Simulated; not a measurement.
## H_C (+3) in a 54-atom cell of SiC (F-43m)

One charge state (+3) of a hydrogen on a lattice site in SiC (F-43m), run in a cell of 54 host atoms with 1 C taken out and 1 H put in.

Main program and level: unnamed code; plane-wave PAW DFT, r2SCAN and PBEsol; relaxation and single points of a defect supercell at fixed charge in a uniform background.

## Step 1: The starting structure

The cell holds 54 atoms: 27 Si, 26 C and 1 H. Cell: a = 9.242 Å, b = 9.242 Å, c = 9.242 Å, α = 60.0°, β = 60.0°, γ = 60.0°. It derives from SiC (space group F-43m). Nearest the centre at fractional (0.417, 0.417, 0.417): H28 at 0.00 Å, Si29 at 1.89 Å, Si33 at 1.89 Å, Si45 at 1.89 Å, Si27 at 1.89 Å, C46 at 3.08 Å, C34 at 3.08 Å, C16 at 3.08 Å. The cell carries charge +3.

Screening for the image-charge correction: ε∞ = 7.06, ε0 = 10.43, computed on the host (DFPT, PBEsol, on the r2SCAN cell), and a cell off the functional's own equilibrium shifts the ionic part.

The cell's shortest repeat is 9.2 Å.

## Step 2: Relaxing the atoms, r2SCAN

Each atom starts 0.05 Å or so off its site in a random direction: a symmetric start keeps its symmetry, and would miss off-centre moves and Jahn–Teller distortions. Forces are taken on a 2×2×2 shifted mesh. The cell holds 3 electrons fewer than the neutral one, with a uniform background that keeps it neutral on the whole.

Input file qp3.relax/input.yaml:

```yaml
crystal:
  lattice:
    - [0.0, 6.53488873, 6.53488873]
    - [6.53488873, 0.0, 6.53488873]
    - [6.53488873, 6.53488873, 0.0]
  atoms:
    - { symbol: Si, position: [0.0, 0.0, 0.0] }
    - { symbol: C, position: [0.08333333, 0.08333333, 0.08333333] }
    - { symbol: Si, position: [0.0, 0.0, 0.33333333] }
    - { symbol: C, position: [0.08333333, 0.08333333, 0.41666667] }
    - { symbol: Si, position: [0.0, 0.0, 0.66666667] }
    - { symbol: C, position: [0.08333333, 0.08333333, 0.75] }
    - { symbol: Si, position: [0.0, 0.33333333, 0.0] }
    - { symbol: C, position: [0.08333333, 0.41666667, 0.08333333] }
    - { symbol: Si, position: [0.0, 0.33333333, 0.33333333] }
    - { symbol: C, position: [0.08333333, 0.41666667, 0.41666667] }
    - { symbol: Si, position: [0.0, 0.33333333, 0.66666667] }
    - { symbol: C, position: [0.08333333, 0.41666667, 0.75] }
    - { symbol: Si, position: [0.0, 0.66666667, 0.0] }
    - { symbol: C, position: [0.08333333, 0.75, 0.08333333] }
    - { symbol: Si, position: [0.0, 0.66666667, 0.33333333] }
    - { symbol: C, position: [0.08333333, 0.75, 0.41666667] }
    - { symbol: Si, position: [0.0, 0.66666667, 0.66666667] }
    - { symbol: C, position: [0.08333333, 0.75, 0.75] }
    - { symbol: Si, position: [0.33333333, 0.0, 0.0] }
    - { symbol: C, position: [0.41666667, 0.08333333, 0.08333333] }
    - { symbol: Si, position: [0.33333333, 0.0, 0.33333333] }
    - { symbol: C, position: [0.41666667, 0.08333333, 0.41666667] }
    - { symbol: Si, position: [0.33333333, 0.0, 0.66666667] }
    - { symbol: C, position: [0.41666667, 0.08333333, 0.75] }
    - { symbol: Si, position: [0.33333333, 0.33333333, 0.0] }
    - { symbol: C, position: [0.41666667, 0.41666667, 0.08333333] }
    - { symbol: Si, position: [0.33333333, 0.33333333, 0.33333333] }
    - { symbol: H, position: [0.41666667, 0.41666667, 0.41666667] }
    - { symbol: Si, position: [0.33333333, 0.33333333, 0.66666667] }
    - { symbol: C, position: [0.41666667, 0.41666667, 0.75] }
    - { symbol: Si, position: [0.33333333, 0.66666667, 0.0] }
    - { symbol: C, position: [0.41666667, 0.75, 0.08333333] }
    - { symbol: Si, position: [0.33333333, 0.66666667, 0.33333333] }
    - { symbol: C, position: [0.41666667, 0.75, 0.41666667] }
    - { symbol: Si, position: [0.33333333, 0.66666667, 0.66666667] }
    - { symbol: C, position: [0.41666667, 0.75, 0.75] }
    - { symbol: Si, position: [0.66666667, 0.0, 0.0] }
    - { symbol: C, position: [0.75, 0.08333333, 0.08333333] }
    - { symbol: Si, position: [0.66666667, 0.0, 0.33333333] }
    - { symbol: C, position: [0.75, 0.08333333, 0.41666667] }
    - { symbol: Si, position: [0.66666667, 0.0, 0.66666667] }
    - { symbol: C, position: [0.75, 0.08333333, 0.75] }
    - { symbol: Si, position: [0.66666667, 0.33333333, 0.0] }
    - { symbol: C, position: [0.75, 0.41666667, 0.08333333] }
    - { symbol: Si, position: [0.66666667, 0.33333333, 0.33333333] }
    - { symbol: C, position: [0.75, 0.41666667, 0.41666667] }
    - { symbol: Si, position: [0.66666667, 0.33333333, 0.66666667] }
    - { symbol: C, position: [0.75, 0.41666667, 0.75] }
    - { symbol: Si, position: [0.66666667, 0.66666667, 0.0] }
    - { symbol: C, position: [0.75, 0.75, 0.08333333] }
    - { symbol: Si, position: [0.66666667, 0.66666667, 0.33333333] }
    - { symbol: C, position: [0.75, 0.75, 0.41666667] }
    - { symbol: Si, position: [0.66666667, 0.66666667, 0.66666667] }
    - { symbol: C, position: [0.75, 0.75, 0.75] }
  host:
    repeats: [3, 3, 3]
    atoms:
      - { symbol: Si, position: [0.0, 0.0, 0.0] }
      - { symbol: C, position: [0.25, 0.25, 0.25] }
total_charge: 3
basis:
  ecutwfc: 500
  xc_grid: 2
hamiltonian:
  xc: r2scan
  pseudopotentials: { kind: paw, paw: { folder: soft_1 } }
kpoints:
  mp_grid: { grid: [2, 2, 2], shift: [0.5, 0.5, 0.5] }
scf:
  occupations: { method: fixed }
  max_iter: 100
output:
  forces: true
  charged_corrections:
    epsilon: 7.06
    static_epsilon: 10.43
    defect_position: [0.416667, 0.416667, 0.416667]
relax:
  f_tol: 0.02
  max_steps: 80
  random_displacement: { amplitude: 0.05, seed: 8313 }
checkpoint:
  write: "../qp3.relax.run"
  compress: false
  write_wavefunctions: true
  write_every: 100000
```

Launch:

```sh
$ dft run input.yaml --threads 4 --pin off --max-ram 7536MiB --backend cpu --events-out ev --progress --plain --runs-dir out
```

Numbers of over 12 decimals in the logs are rounded to 6 here.

The log of the run:

```text
[... repeated set-up lines and file paths are left out, and long positions are rounded to six places ...]
Engine: dft, x86_64-unknown-linux-gnu
Pseudopotentials: kind: paw
Pseudopotential: Si, paw, valence charge 4, recommended cutoff 500 eV (meta_gga), soft_1/Si.paw
Pseudopotential: C, paw, valence charge 4, recommended cutoff 500 eV (meta_gga), soft_1/C.paw
Pseudopotential: H, paw, valence charge 1, recommended cutoff 500 eV (meta_gga), soft_1/H.paw
Functional definition: r2SCAN
  parameter k0 = 0.174
  parameter k1 = 0.065
  parameter a1 = 4.9479
  exchange = r2scan_x(k0 = k0, k1 = k1, a1 = a1)
  correlation = r2scan_c
Crystal: 54 atoms, lattice volume = 558.142 Å³
Basis set: ecut = 500 eV, 14163 PW (Γ), exchange–correlation on 144×144×144 points (8 copies of the dense FFT grid, shifted against one another)
Bands: 159, of which v1, the nominal top of the filled ones, is band 105 counted from 1 (104 counted from 0)
Symmetry: 1 space group operations
k-points: 4 of 8 (time reversal used)
Non-local potential: Si, projectors of the file, l = 0: 2, l = 1: 2, l = 2: 1
Non-local potential: C, projectors of the file, l = 0: 2, l = 1: 2, l = 2: 1
Non-local potential: H, projectors of the file, l = 0: 2, l = 1: 1
PAW form: soft (Blöchl's): semilocal exchange-correlation on the pseudo side does not see the compensation charge
PAW frozen core: Si, regenerated for the run's functional (the file was generated under x = pbe(κ = 0.804, μ = 0.219515), c = pbe(β = 0.066725))
PAW frozen core: C, regenerated for the run's functional (the file was generated under x = pbe(κ = 0.804, μ = 0.219515), c = pbe(β = 0.066725))
PAW one-centre angular grid: Si, 302 points (default); XC on 160 Gauss nodes
PAW one-centre angular grid: C, 302 points (default); XC on 219 of its mesh's 2255 points in the sphere
PAW one-centre angular grid: H, 302 points (default); XC on 160 Gauss nodes
Initial density: superposition of atomic densities (chi_scale 0.1, normalization cell, long waves kept (reshape's long-wave potential 0.09 eV rms))
Initial wavefunctions: pseudopotential atomic-orbital guess
Functional: x = r2scan, c = r2scan; τ floored in thin density (d = 2e-4 eV/Å³)
SCF iter   1: F=—  HF=-23889.138612 eV  |F-HF|=—  |Δ(HF+E_count)|=         —  Δρ=1.39e-1  dr2=1.47e2  dr2_τ=1.40e1  ethr=3.10e-3  ⟨swp⟩=4.2  Hψ=2212  notcnv=0  defer=204
preconditioner: auto → Resta (q_TF=auto, 2.318 Å⁻¹)  ε∞=3.9  [insulator: Δε(μ)=2.930 eV  Ē_g=13.460 eV  n_scr=112 (ndim 8)  ℏωp=22.8 eV  f_vac=0.000  ε∞_Penn≈3.9]
SCF iter   2: F=—  HF=-23851.964872 eV  |F-HF|=—  |Δ(HF+E_count)|=    3.72e1  Δρ=4.90e-2  dr2=1.28e1  dr2_τ=1.72e0  ethr=3.10e-3  ⟨swp⟩=4.5  Hψ=1328  notcnv=0  defer=206
SCF iter   3: F=—  HF=-23852.697174 eV  |F-HF|=—  |Δ(HF+E_count)|=   7.32e-1  Δρ=1.96e-2  dr2=1.46e0  dr2_τ=4.24e-2  ethr=3.10e-3  ⟨swp⟩=3.0  Hψ=1002  notcnv=0  defer=206
SCF iter   4: F=—  HF=-23853.001641 eV  |F-HF|=—  |Δ(HF+E_count)|=   3.04e-1  Δρ=2.75e-3  dr2=1.49e-1  dr2_τ=4.09e-3  ethr=6.95e-4  ⟨swp⟩=3.8  Hψ=1078  notcnv=0  defer=208
SCF iter   5: F=—  HF=-23852.981427 eV  |F-HF|=—  |Δ(HF+E_count)|=   2.02e-2  Δρ=9.20e-4  dr2=3.43e-3  dr2_τ=2.06e-4  ethr=7.08e-5  ⟨swp⟩=3.0  Hψ=690  notcnv=0  defer=208
SCF iter   6: F=—  HF=-23852.982833 eV  |F-HF|=—  |Δ(HF+E_count)|=   1.41e-3  Δρ=2.31e-4  dr2=2.53e-4  dr2_τ=2.26e-5  ethr=1.64e-6  ⟨swp⟩=2.0  Hψ=976  notcnv=0  defer=208
SCF iter   7: F=—  HF=-23852.982938 eV  |F-HF|=—  |Δ(HF+E_count)|=   1.04e-4  Δρ=7.34e-5  dr2=6.09e-5  dr2_τ=3.26e-6  ethr=1.21e-7  ⟨swp⟩=2.0  Hψ=858  notcnv=0  defer=208
SCF iter   8: F=-23852.982931 eV  HF=-23852.982931 eV  |F-HF|=9.29e-8  |Δ(HF+E_count)|=   6.66e-6  Δρ=1.49e-5  dr2=1.30e-6  dr2_τ=9.35e-8  ethr=4.76e-9  ⟨swp⟩=4.0  Hψ=2208  notcnv=0
SCF 1 converged in 8 iterations: F = -23852.982931 eV  dr2 = 1.30e-6
  greatest PAW one-centre occupation: 0.666 electrons in one spin orbital (limit 2), on the C atom at site 15 (counted from 0), in its partial waves of l = 0
relax step   1: F+E_penalty+E_count = -23852.98293086 eV  Δ(F+E_penalty+E_count) = +0.000e0 eV  max|allowed force component| = 3.157e0 eV/Å  Δτ_max = 0.0000 Å  (8 SCF iters, dr2 threshold 1.00e-5 eV, accepted)
[... the SCF cycles and remarks between the steps are left out from here to the last step ...]
relax step   2: F+E_penalty+E_count = -23856.27312504 eV  Δ(F+E_penalty+E_count) = -3.290e0 eV  max|allowed force component| = 1.593e0 eV/Å  Δτ_max = 0.1971 Å  (6 SCF iters, dr2 threshold 1.00e-4 eV, accepted)
relax step   3: F+E_penalty+E_count = -23857.09391136 eV  Δ(F+E_penalty+E_count) = -8.208e-1 eV  max|allowed force component| = 4.551e-1 eV/Å  Δτ_max = 0.1066 Å  (5 SCF iters, dr2 threshold 1.00e-4 eV, accepted)
relax step   4: F+E_penalty+E_count = -23857.13961408 eV  Δ(F+E_penalty+E_count) = -4.570e-2 eV  max|allowed force component| = 7.416e-2 eV/Å  Δτ_max = 0.0358 Å  (4 SCF iters, dr2 threshold 1.69e-5 eV, accepted)
relax step   5: F+E_penalty+E_count = -23857.14199569 eV  Δ(F+E_penalty+E_count) = -2.382e-3 eV  max|allowed force component| = 2.115e-2 eV/Å  Δτ_max = 0.0164 Å  (5 SCF iters, accepted)
relax step   6: F+E_penalty+E_count = -23857.14225550 eV  Δ(F+E_penalty+E_count) = -2.598e-4 eV  max|allowed force component| = 2.066e-2 eV/Å  Δτ_max = 0.0054 Å  (4 SCF iters, accepted)
relax step   7: F+E_penalty+E_count = -23857.14280945 eV  Δ(F+E_penalty+E_count) = -5.539e-4 eV  max|allowed force component| = 4.158e-2 eV/Å  Δτ_max = 0.0222 Å  (5 SCF iters, accepted)
relax step   8: F+E_penalty+E_count = -23857.14460780 eV  Δ(F+E_penalty+E_count) = -1.798e-3 eV  max|allowed force component| = 1.812e-1 eV/Å  Δτ_max = 0.1951 Å  (6 SCF iters, dr2 threshold 1.65e-6 eV, accepted)
relax step   9: F+E_penalty+E_count = -23857.14931440 eV  Δ(F+E_penalty+E_count) = -4.707e-3 eV  max|allowed force component| = 8.644e-2 eV/Å  Δτ_max = 0.0720 Å  (4 SCF iters, dr2 threshold 3.28e-5 eV, accepted)
relax step  10: F+E_penalty+E_count = -23857.15551096 eV  Δ(F+E_penalty+E_count) = -6.197e-3 eV  max|allowed force component| = 1.701e-2 eV/Å  Δτ_max = 0.0739 Å  (5 SCF iters, dr2 threshold 1.70e-6 eV, accepted)
iter 1 solved again at ethr=3.17e-10 eV; its pass at ethr=3.10e-3 eV (dr2=6.66e-7 eV) is discarded
SCF iter   1: F=—  HF=-23857.155511 eV  |F-HF|=—  |Δ(HF+E_count)|=         —  Δρ=1.04e-5  dr2=6.66e-7  dr2_τ=6.73e-8  ethr=3.17e-10  ⟨swp⟩=1.0  Hψ=1504  notcnv=0  defer=203
SCF iter   2: F=—  HF=-23857.155511 eV  |F-HF|=—  |Δ(HF+E_count)|=   6.85e-8  Δρ=5.32e-6  dr2=1.47e-7  dr2_τ=6.22e-9  ethr=3.17e-10  ⟨swp⟩=2.0  Hψ=764  notcnv=0  defer=203
SCF iter   3: F=-23857.155511 eV  HF=-23857.155511 eV  |F-HF|=1.81e-8  |Δ(HF+E_count)|=   1.14e-7  Δρ=2.01e-6  dr2=2.26e-8  dr2_τ=1.14e-9  ethr=4.76e-11  ⟨swp⟩=4.0  Hψ=1863  notcnv=0
SCF 11 converged in 3 iterations: F = -23857.155511 eV  dr2 = 2.26e-8
relax step  11: F+E_penalty+E_count = -23857.15551120 eV  Δ(F+E_penalty+E_count) = -2.357e-7 eV  max|allowed force component| = 1.705e-2 eV/Å  Δτ_max = 0.0000 Å  (3 SCF iters, accepted)
NSCF: frozen V_eff on 4 k-points
the band table was solved once a step of the walk had ended and its energy, with any forces and stress, was formed, with the checks that follow a solve (3842 applications of the Hamiltonian). They found nothing against the state; [...]
iter 1 solved again at ethr=1.08e-11 eV; its pass at ethr=3.10e-3 eV (dr2=2.26e-8 eV) is discarded
SCF iter   1: F=—  HF=-23857.155511 eV  |F-HF|=—  |Δ(HF+E_count)|=         —  Δρ=2.01e-6  dr2=2.26e-8  dr2_τ=1.14e-9  ethr=1.08e-11  ⟨swp⟩=1.0  Hψ=1768  notcnv=0
SCF iter   2: F=-23857.155511 eV  HF=-23857.155511 eV  |F-HF|=8.37e-9  |Δ(HF+E_count)|=   1.23e-8  Δρ=1.32e-6  dr2=9.88e-9  dr2_τ=1.08e-10  ethr=1.08e-11  ⟨swp⟩=3.0  Hψ=1388  notcnv=0
SCF 12 converged in 2 iterations: F = -23857.155511 eV  dr2 = 9.88e-9
NSCF: frozen V_eff on 4 k-points
the band table was solved once a step of the walk had ended and its energy, with any forces and stress, was formed, with the checks that follow a solve (2397 applications of the Hamiltonian). They found nothing against the state; [...]
SCF converged after 2 iterations
Free energy (F): -23857.155511 eV
Harris-Foulkes:  -23857.155511 eV  (|F-HF|=8.37e-9)
Internal energy: -23857.155511 eV  (E = F + TS)
E sigma→0 (E₀):  -23857.155511 eV
Fermi energy:    9.055068 eV
--- Per-component energies (eV) ---
  E_band       = 633.314458
  E_kinetic    = 3483.629462
  E_local      = -2674.008216  (includes V_loc(G=0)·N_el)
  E_nonlocal   = 1157.374691
  E_hartree    = 924.340834
  E_xc         = -2667.370413
  E_vxc        = -3081.829322  (∫ρ·V_xc dr)
  E_paw        = -16634.101573  (= ΣΔE_a)
  E_vpaw       = -243.422946  (= ΣTr[D̂ρ^β])
  E_aug_tail   = 0.000325  (compensation charges beyond the density's cutoff)
  E_vtau       = 142.889086  (kinetic-family band-sum trace: ∫τ·v_τ [+ j·A + Jᵃ·Aᵃ] dr)
  E_ewald      = -7444.312805
  E_core_change = -2.707815  (= ΣΔE_core)
  E_smearing   = -0.000000  (= −TS)
  E_closure    = 0.000000  (closes the sum)
  E_deformation_potential = 53.743471  (in the stress; not in F)
  Σ components = -23857.155511   (vs F -23857.155511, Δ=0.00e0)
--- Forces (eV/Å), atoms counted from 1 ---
  atom   1  Si     0.00069651     0.00509235    -0.00296427
  atom   2  C     -0.00252249    -0.00078796    -0.00063933
  [... 9 atoms left out ...]
  atom  12  C      0.00593386    -0.00122923     0.00191743
  [... 3 atoms left out ...]
  atom  16  C      0.00549971    -0.00059113     0.00058250
  [... 10 atoms left out ...]
  atom  27  Si     0.00953130     0.00579891     0.00944059
  atom  28  H     -0.00942505    -0.00993064    -0.00534300
  atom  29  Si     0.00051869    -0.00199482    -0.00572960
  atom  30  C      0.00401708     0.00761126     0.00093345
  [... 2 atoms left out ...]
  atom  33  Si    -0.00151662    -0.00486290    -0.00167687
  atom  34  C      0.00758036     0.00207716     0.00634027
  [... 10 atoms left out ...]
  atom  45  Si    -0.00229757    -0.00349384    -0.00271299
  atom  46  C      0.00074400     0.00845779     0.00390160
  [... 8 atoms left out ...]
  max |Σ_I F_I| component: 4.85e-3 eV/Å
--- Charged-cell corrections in eV (Makov–Payne, q = +3.000 e, ε = 10.430) ---
  F (periodic)     = -23857.155511  (uncorrected; the corrections below are reported, never added to it)
  E_corr1          = +2.179406  (monopole, q²α_M/2εL)
  F Makov-Payne    = -23854.976105  (F + E_corr1; no measured alignment; for a localised charge, not one spread in a band: unchecked)
  no potential alignment in this run, which stands beside a crystal: run the host's input off dft write-host-input, and read the two finished runs by dft place-levels (neither reads a slab, a wire or a sheet, whose cell leaves a vacuum)
--- Band table (eV) ---
  k-point 0: bands = ["-6.7653", "-5.6898", "-5.1200", "-5.1190", [... 151 left out ...] "17.8147", "17.8154", "17.9524", "17.9538"]
  k-point 1: bands = ["-6.4138", "-6.0405", "-5.6605", "-5.4201", [... 151 left out ...] "17.7629", "17.7789", "17.8981", "17.9963"]
  [... further k-points left out ...]
--- Relaxed structure (11 steps of the walk, 11 accepted, 0 SCFs on fresh bases) ---
  F+E_penalty+E_count = -23857.15551120 eV   max|allowed force component| = 1.705e-2 eV/Å
  atoms:
    - { symbol: Si, position: [0.000290, -0.001461, 3.7364152654884844e-5] }
    - { symbol: C, position: [0.084082, 0.082302, 0.083827] }
    [... 9 atoms left out ...]
    - { symbol: C, position: [0.083179, 0.417051, 0.748760] }
    [... 3 atoms left out ...]
    - { symbol: C, position: [0.083178, 0.747231, 0.418593] }
    [... 10 atoms left out ...]
    - { symbol: Si, position: [0.326990, 0.325202, 0.326892] }
    - { symbol: H, position: [0.406354, 0.404668, 0.407374] }
    - { symbol: Si, position: [0.321513, 0.319784, 0.704324] }
    - { symbol: C, position: [0.418835, 0.417078, 0.748269] }
    [... 2 atoms left out ...]
    - { symbol: Si, position: [0.321423, 0.703150, 0.321195] }
    - { symbol: C, position: [0.418864, 0.746740, 0.418597] }
    [... 10 atoms left out ...]
    - { symbol: Si, position: [0.705013, 0.319657, 0.321139] }
    - { symbol: C, position: [0.748565, 0.417084, 0.418576] }
    [... 8 atoms left out ...]
```

Elapsed: 2.5 min, on 4 threads of Intel Xeon Platinum 8259CL at 2.50GHz (Skylake/Cascade Lake), shared host; peak memory 2.7 GiB; 9.6 min of CPU time.

Step by step:

| step | energy less that of the first step (eV) | largest force component (eV/Å) |
| --- | --- | --- |
| 1 | 0.0000 | 3.1568 |
| 2 | -3.2902 | 1.5935 |
| 3 | -4.1110 | 0.4551 |
| 4 | -4.1567 | 0.0742 |
| 5 | -4.1591 | 0.0211 |
| 6 | -4.1593 | 0.0207 |
| 7 | -4.1599 | 0.0416 |
| 8 | -4.1617 | 0.1812 |
| 9 | -4.1664 | 0.0864 |
| 10 | -4.1726 | 0.0170 |
| 11 | -4.1726 | 0.0171 |

The atoms that moved most (Å, from the sites as typed, ahead of the random displacement, the mean shift of all atoms taken out):

| atom | dx | dy | dz | length |
| --- | --- | --- | --- | --- |
| Si45 | -0.166 | 0.163 | 0.163 | 0.284 |
| Si33 | 0.163 | -0.165 | 0.163 | 0.283 |
| Si29 | 0.161 | 0.161 | -0.164 | 0.280 |
| H28 | -0.136 | -0.136 | -0.144 | 0.240 |
| Si27 | -0.092 | -0.092 | -0.093 | 0.159 |
| Si49 | 0.005 | 0.005 | 0.029 | 0.030 |
| Si17 | 0.028 | 0.005 | 0.005 | 0.029 |
| Si41 | 0.005 | 0.028 | 0.005 | 0.029 |

The largest force component ends at 0.0171 eV/Å, within the tolerance of 0.02 eV/Å. The energy fell by 4.17 eV, counted from the randomly displaced start.

Neighbours of H28 at the end:

| atom | distance (Å) |
| --- | --- |
| Si27 | 1.806 |
| Si29 | 2.252 |
| Si33 | 2.263 |
| Si45 | 2.265 |
| C10 | 2.876 |
| C22 | 2.876 |
| C26 | 2.881 |
| C12 | 3.080 |
| C24 | 3.080 |
| C16 | 3.085 |
| C40 | 3.086 |
| C32 | 3.091 |
| C44 | 3.092 |

[end of part 1 of 2]

[Logs are printed without paths, hosts, clocks, repeated set-up lines and the standing remarks that a program may print on its own settings, such as how far it seeks lower states.]

[Hosts, paths, dates, database ids (printed as entryN), source tags and the programs' standing remarks are cut or masked in the printed files.]

[A defect's name tells the site on which it was built; relaxed atoms can leave that site.]

[For some hosts the program warned that the k-mesh of the response run may be too coarse for force constants and the static dielectric constant; such warnings are not shown here.]
